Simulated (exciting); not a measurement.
# Core excitons at the Br K edge of BiBrO

How far do the exchange and direct terms reshape the Br K edge of BiBrO?

Method: X-ray absorption, core-level Bethe-Salpeter equation, exchange and statically screened direct term, Tamm-Dancoff, all-electron LAPW+lo LDA, in exciting sodium.

Most raw output is cut from this account.

The database entry behind the starting cell differs from later determinations by our own check (0.1 to 0.3 % short, probably kX units), so it need not match the best structure at ambient conditions.

## 1. The structure

The structure is tetragonal, space group P4/nmm (No. 129). The conventional cell has a = 3.916 Å, b = 3.916 Å, c = 8.077 Å, α = 90.00°, β = 90.00°, γ = 90.00°. Bi has 4 O at 2.32 Å and 4 Br at 3.18 Å nearest. Br has 4 Bi at 3.18 Å nearest. Nearest to O lie 4 Bi at 2.32 Å. Farther neighbours and most contacts between anions are not listed.

As a file:

```xyz
6
Lattice="3.9160 0.0000 0.0000 0.0000 3.9160 0.0000 0.0000 0.0000 8.0770" Properties=species:S:1:pos:R:3 pbc="T T T"
Bi    1.9580    0.0000    6.8331
Bi    0.0000    1.9580    1.2439
Br    1.9580    0.0000    2.8027
Br    0.0000    1.9580    5.2743
O     1.9580    1.9580    0.0000
O     0.0000    0.0000    0.0000
```

Differences between curves are given as r.m.s. difference over r.m.s. height.

## 2. Ground state

The species files are the program's own, with muffin-tin radii set in the input.

input.xml

```
<input>
  <title>BiBrO</title>
  <structure speciespath="." autormt="false" epslat="1.0e-5">
    <crystal>
      <basevect>7.4001675027 0.0000000000 0.0000000000</basevect>
      <basevect>0.0000000000 7.4001675027 0.0000000000</basevect>
      <basevect>0.0000000000 0.0000000000 15.2633179058</basevect>
    </crystal>
    <species speciesfile="Bi.xml" rmt="2.240">
      <atom coord="0.5000000000 0.0000000000 0.8460000000"/>
      <atom coord="0.0000000000 0.5000000000 0.1540000000"/>
    </species>
    <species speciesfile="Br.xml" rmt="2.300">
      <atom coord="0.5000000000 0.0000000000 0.3470000000"/>
      <atom coord="0.0000000000 0.5000000000 0.6530000000"/>
    </species>
    <species speciesfile="O.xml" rmt="2.012">
      <atom coord="0.5000000000 0.5000000000 0.0000000000"/>
      <atom coord="0.0000000000 0.0000000000 0.0000000000"/>
    </species>
  </structure>
  <groundstate do="fromscratch" xctype="LDA_PW" ngridk="4 4 2" rgkmax="7" gmaxvr="14" nempty="8" swidth="0.001" maxscl="100" epsengy="1e-5"/>
</input>
```

Command:

```console
> OMP_NUM_THREADS=1 mpirun -n 4 exciting
```

Run time: 98 s. Hardware: 4 MPI ranks of Intel Xeon at 2.70GHz, shared host.

The mesh shows a gap of 2.19 eV. Core levels (Dirac, from the valence top):

```tsv
atom	level	energy (eV)
Br	2s1/2	-1721.8
Br	2p1/2	-1551.2
Br	2p3/2	-1503.8
Br	3s1/2	-229.2
Br	3p1/2	-169.9
Br	3p3/2	-163.1
```

## 3. A richer basis for the empty states

Each species file gets more local orbitals, built from u and its energy derivative at 0.15 Ha and u at 0.9 Ha.

input.xml is that of step 2.

SPECIES.xml, added lines

```
<lo l="L">  <!-- L = 0, 1, 2, and 3 from Cs on -->
  <wf matchingOrder="0" trialEnergy="0.1500" searchE="false"/>
  <wf matchingOrder="1" trialEnergy="0.1500" searchE="false"/>
  <wf matchingOrder="0" trialEnergy="0.9000" searchE="false"/>
</lo>
```

Command:

```console
> OMP_NUM_THREADS=1 mpirun -n 4 exciting
```

It took 2 min on 4 MPI ranks.

Against the first ground state the total energy moves by -16 meV an atom and the gap by -0.04 eV.

## 4. Screening, kernels and BSE for Br atom 3

The absorber has 4 Bi at 3.18 Å, 4 O at 3.42 Å, 4 Br at 3.71 Å, 4 Br at 3.92 Å and 2 Bi at 4.03 Å (18-fold, site symmetry 4mm).

Changes to input.xml since step 3:

```diff
@@ -21,3 +21,20 @@
   </structure>
-  <groundstate do="fromscratch" xctype="LDA_PW" ngridk="4 4 2" rgkmax="7" gmaxvr="14" nempty="8" swidth="0.001" maxscl="100" epsengy="1e-5"/>
+  <groundstate do="skip" xctype="LDA_PW" ngridk="4 4 2" rgkmax="7" gmaxvr="14" nempty="8" swidth="0.001" maxscl="100" epsengy="1e-5"/>
+  <xs xstype="BSE" ngridk="3 3 2" ngridq="3 3 2" vkloff="0.097 0.273 0.493" rgkmax="7" nempty="46" gqmax="3" lmaxapwwf="5" lmaxemat="2" broad="0.04630" tevout="true">
+    <energywindow intv="487.801 489.418" points="439"/>
+    <screening screentype="full" nempty="75"/>
+    <BSE xas="true" xasspecies="2" xasatom="1" xasedge="K" bsetype="singlet" nstlxas="1 42"/>
+    <qpointset>
+      <qpoint>0 0 0</qpoint>
+    </qpointset>
+    <plan>
+      <doonly task="xsgeneigvec"/>
+      <doonly task="writepmatxs"/>
+      <doonly task="scrgeneigvec"/>
+      <doonly task="scrwritepmat"/>
+      <doonly task="screen"/>
+      <doonly task="scrcoulint"/>
+      <doonly task="exccoulint"/>
+    </plan>
+  </xs>
 </input>
```

input.xml for the last start (plan only)

```
  <plan>
    <doonly task="bse"/>
  </plan>
```

Command:

```console
> OMP_NUM_THREADS=1 mpirun -n 4 exciting
> OMP_NUM_THREADS=4 exciting
```

The job ended after 16 min (4 MPI ranks).

Wall time by task: xsgeneigvec 15 s, writepmatxs 15 s, scrgeneigvec 12 s, scrwritepmat 13 s, screen 2.3 min, scrcoulint 1.7 min, exccoulint 11 min, bse 5.3 s.

The Br K spectrum of Br atom 3 (energy from the Kohn–Sham onset, core level to the lowest empty state found on the meshes used, 13285.75 eV; the ground-state mesh sets it, and the shifted mesh has its lowest transition 0.41 eV above it; Im ε scaled to the maximum of the singlet run; cut below the end of the band set):

```tsv
E (eV)	isotropic	ε ⊥ c	ε ∥ c
-9.5	0.03	0.03	0.02
-9.0	0.03	0.03	0.03
-8.5	0.03	0.03	0.03
-8.0	0.03	0.04	0.03
-7.5	0.04	0.04	0.03
-7.0	0.04	0.04	0.04
-6.5	0.05	0.05	0.04
-6.0	0.05	0.05	0.05
-5.5	0.06	0.06	0.05
-5.0	0.06	0.07	0.06
-4.5	0.07	0.08	0.07
-4.0	0.09	0.09	0.08
-3.5	0.10	0.11	0.09
-3.0	0.12	0.13	0.11
-2.5	0.15	0.16	0.14
-2.0	0.19	0.19	0.18
-1.5	0.25	0.25	0.23
-1.0	0.33	0.34	0.32
-0.5	0.47	0.47	0.45
0.0	0.65	0.66	0.61
0.5	0.84	0.90	0.73
1.0	0.97	1.09	0.73
1.5	1.00	1.16	0.68
2.0	0.93	1.09	0.62
2.5	0.82	0.95	0.56
3.0	0.70	0.80	0.50
3.5	0.59	0.66	0.46
4.0	0.52	0.55	0.47
4.5	0.51	0.49	0.54
5.0	0.55	0.49	0.67
5.5	0.65	0.54	0.87
6.0	0.76	0.62	1.03
6.5	0.80	0.67	1.06
7.0	0.78	0.69	0.97
7.5	0.74	0.68	0.87
8.0	0.70	0.64	0.80
8.5	0.67	0.62	0.78
9.0	0.68	0.62	0.79
9.5	0.68	0.63	0.78
10.0	0.65	0.62	0.72
10.5	0.62	0.60	0.65
11.0	0.59	0.59	0.58
11.5	0.57	0.60	0.53
12.0	0.58	0.61	0.51
12.5	0.58	0.62	0.49
13.0	0.58	0.63	0.47
13.5	0.58	0.65	0.45
14.0	0.60	0.68	0.44
14.5	0.62	0.71	0.43
15.0	0.62	0.72	0.42
15.5	0.61	0.71	0.43
16.0	0.61	0.69	0.44
16.5	0.60	0.66	0.46
17.0	0.58	0.64	0.47
17.5	0.56	0.61	0.45
18.0	0.52	0.58	0.41
```

Maxima (height): 1.4 eV (1.00), 6.5 eV (0.80) and 15.0 eV (0.62).

The Hamiltonian has 1512 rows. The lowest groups of eigenvalues and the brightest ones, on the scale above (the program counts from the shifted mesh's onset, 0.41 eV higher). Core spinors bring spin-forbidden partners, so dark means forbidden by spin or by symmetry, and the shifted mesh splits states that symmetry would keep together:

```tsv
energy (eV)	states within 10 meV	relative strength
-0.128	2	0.11
0.137	2	0.0059
0.346	2	0.68
0.555	2	0.27
0.635	4	0.21
0.723	4	1.00
0.998	2	0.56
1.158	2	0.42
1.362	2	0.37
1.716	2	0.44
5.955	2	0.47
```

## 5. Independent particles

Changes to input.xml since step 4:

```diff
@@ -25,3 +25,3 @@
     <screening screentype="full" nempty="75"/>
-    <BSE xas="true" xasspecies="2" xasatom="1" xasedge="K" bsetype="singlet" nstlxas="1 42"/>
+    <BSE xas="true" xasspecies="2" xasatom="1" xasedge="K" bsetype="IP" nstlxas="1 42"/>
     <qpointset>
@@ -30,9 +30,3 @@
     <plan>
-      <doonly task="xsgeneigvec"/>
-      <doonly task="writepmatxs"/>
-      <doonly task="scrgeneigvec"/>
-      <doonly task="scrwritepmat"/>
-      <doonly task="screen"/>
-      <doonly task="scrcoulint"/>
-      <doonly task="exccoulint"/>
+      <doonly task="bse"/>
     </plan>
```

Command:

```console
> OMP_NUM_THREADS=4 exciting
```

Wall time 3 s (4 threads).

Maxima (height): 2.9 eV (0.76), 7.9 eV (0.71), 10.2 eV (0.68) and 17.7 eV (0.76). Against the singlet run the r.m.s. difference is 31 %. Moving the earlier curve by +1.5 eV leaves 17 %. The highest maximum lies at 17.7 eV (0.76), against 1.4 eV (1.00).

## 6. Exchange alone

Changes to input.xml since step 5:

```diff
@@ -25,3 +25,3 @@
     <screening screentype="full" nempty="75"/>
-    <BSE xas="true" xasspecies="2" xasatom="1" xasedge="K" bsetype="IP" nstlxas="1 42"/>
+    <BSE xas="true" xasspecies="2" xasatom="1" xasedge="K" bsetype="RPA" nstlxas="1 42"/>
     <qpointset>
```

Command:

```console
> OMP_NUM_THREADS=4 exciting
```

Run time: 6 s. Hardware: 4 threads.

Maxima (height): 2.9 eV (0.76), 7.9 eV (0.71), 10.2 eV (0.68) and 17.7 eV (0.76). The spectrum is that of the independent-particle run within 1 %.

## 7. Another input

In this try the input is made faulty on purpose, to show what that does.

Changes to input.xml since step 6:

```diff
@@ -24,4 +24,4 @@
     <energywindow intv="487.801 489.418" points="439"/>
-    <screening screentype="full" nempty="75"/>
-    <BSE xas="true" xasspecies="2" xasatom="1" xasedge="K" bsetype="RPA" nstlxas="1 42"/>
+    <screening screentype="full" nempty="8"/>
+    <BSE xas="true" xasspecies="2" xasatom="1" xasedge="K" bsetype="singlet" nstlxas="1 42"/>
     <qpointset>
@@ -30,3 +30,6 @@
     <plan>
-      <doonly task="bse"/>
+      <doonly task="scrgeneigvec"/>
+      <doonly task="scrwritepmat"/>
+      <doonly task="screen"/>
+      <doonly task="scrcoulint"/>
     </plan>
```

input.xml for the last start (plan only)

```
  <plan>
    <doonly task="bse"/>
  </plan>
```

Command:

```console
> OMP_NUM_THREADS=1 mpirun -n 4 exciting
> OMP_NUM_THREADS=4 exciting
```

It took 3 min on 4 MPI ranks.

The input has a fault: far too few empty states in the screening. The spectrum differs from the singlet run by 10 % r.m.s. The highest maximum lies at 0.9 eV (1.10), against 1.4 eV (1.00). The first bright state moves from -0.13 to -0.22 eV. Too few states underscreen, so the attraction is too strong.

```tsv
E (eV)	first run	this run
-9.0	0.03	0.03
-8.0	0.03	0.04
-7.0	0.04	0.05
-6.0	0.05	0.06
-5.0	0.06	0.07
-4.0	0.09	0.10
-3.0	0.12	0.15
-2.0	0.19	0.24
-1.0	0.33	0.44
0.0	0.65	0.85
1.0	0.97	1.10
2.0	0.93	0.91
3.0	0.70	0.65
4.0	0.52	0.51
5.0	0.55	0.57
6.0	0.76	0.77
7.0	0.78	0.76
8.0	0.70	0.68
9.0	0.68	0.67
10.0	0.65	0.63
11.0	0.59	0.57
12.0	0.58	0.56
13.0	0.58	0.55
14.0	0.60	0.57
15.0	0.62	0.58
16.0	0.61	0.56
17.0	0.58	0.53
18.0	0.52	0.47
```

## 8. From independent particles to the full kernel

```tsv
level	curve passes 0.15 (eV)	highest maximum (eV)	its height
IP	-0.8	17.7	0.76
RPA	-0.8	17.7	0.76
singlet	-2.5	1.4	1.00
```

```tsv
E (eV)	IP	RPA	singlet
-9.0	0.02	0.02	0.03
-8.0	0.02	0.02	0.03
-7.0	0.03	0.03	0.04
-6.0	0.03	0.03	0.05
-5.0	0.04	0.04	0.06
-4.0	0.05	0.05	0.09
-3.0	0.07	0.07	0.12
-2.0	0.09	0.09	0.19
-1.0	0.14	0.14	0.33
0.0	0.23	0.23	0.65
1.0	0.42	0.42	0.97
2.0	0.65	0.65	0.93
3.0	0.76	0.76	0.70
4.0	0.64	0.63	0.52
5.0	0.45	0.45	0.55
6.0	0.45	0.45	0.76
7.0	0.62	0.62	0.78
8.0	0.71	0.71	0.70
9.0	0.67	0.67	0.68
10.0	0.67	0.67	0.65
11.0	0.65	0.65	0.59
12.0	0.61	0.61	0.58
13.0	0.61	0.61	0.58
14.0	0.62	0.62	0.60
15.0	0.68	0.68	0.62
16.0	0.73	0.73	0.61
17.0	0.75	0.75	0.58
18.0	0.76	0.76	0.52
```

## 9. Outcome

| Item | Value |
| --- | --- |
| absorber and edge | Br K, atom 3 |
| surroundings | 4 Bi at 3.18 Å, 4 O at 3.42 Å, 4 Br at 3.71 Å, 4 Br at 3.92 Å and 2 Bi at 4.03 Å (18-fold, site symmetry 4mm) |
| first bright state | -0.13 eV from the Kohn–Sham onset, on this mesh |
| highest maximum | 1.4 eV |
| cost of the BSE run | 16 min on 4 MPI ranks of Intel Xeon at 2.70GHz, shared host; the last task ran on as many threads |

Is a core exciton bound? Undecided on this mesh: the first bright state (over 5 % of the brightest) lies at -0.13 eV from the Kohn–Sham onset and at -0.54 eV from the lowest bare transition of its own mesh. Exchange alone changes the independent-particle spectrum by 0.0 % r.m.s. With 18 k points the binding energies are rough, and fine structure above the first lines is partly noise of the mesh. The kernel cutoff is low for a compact core orbital, so the effect of exchange is a lower bound. The zero comes from the unshifted 4×4×2 ground-state mesh; it is exact only where the band minimum lies on that mesh. The Kohn–Sham onset, 13286 eV, is no photon energy: the scale needs a rigid shift. Bands and screening come from semilocal DFT, whose small gap overscreens. Vibrations and energy-dependent lifetimes are left out. The structure is a published determination, not relaxed.

[Logs are printed without paths, hosts, clocks, repeated set-up lines and the standing remarks that a program may print on its own settings, such as how far it seeks lower states.]

[Hosts, paths, dates, database ids (printed as entryN), source tags and the programs' standing remarks are cut or masked in the printed files.]
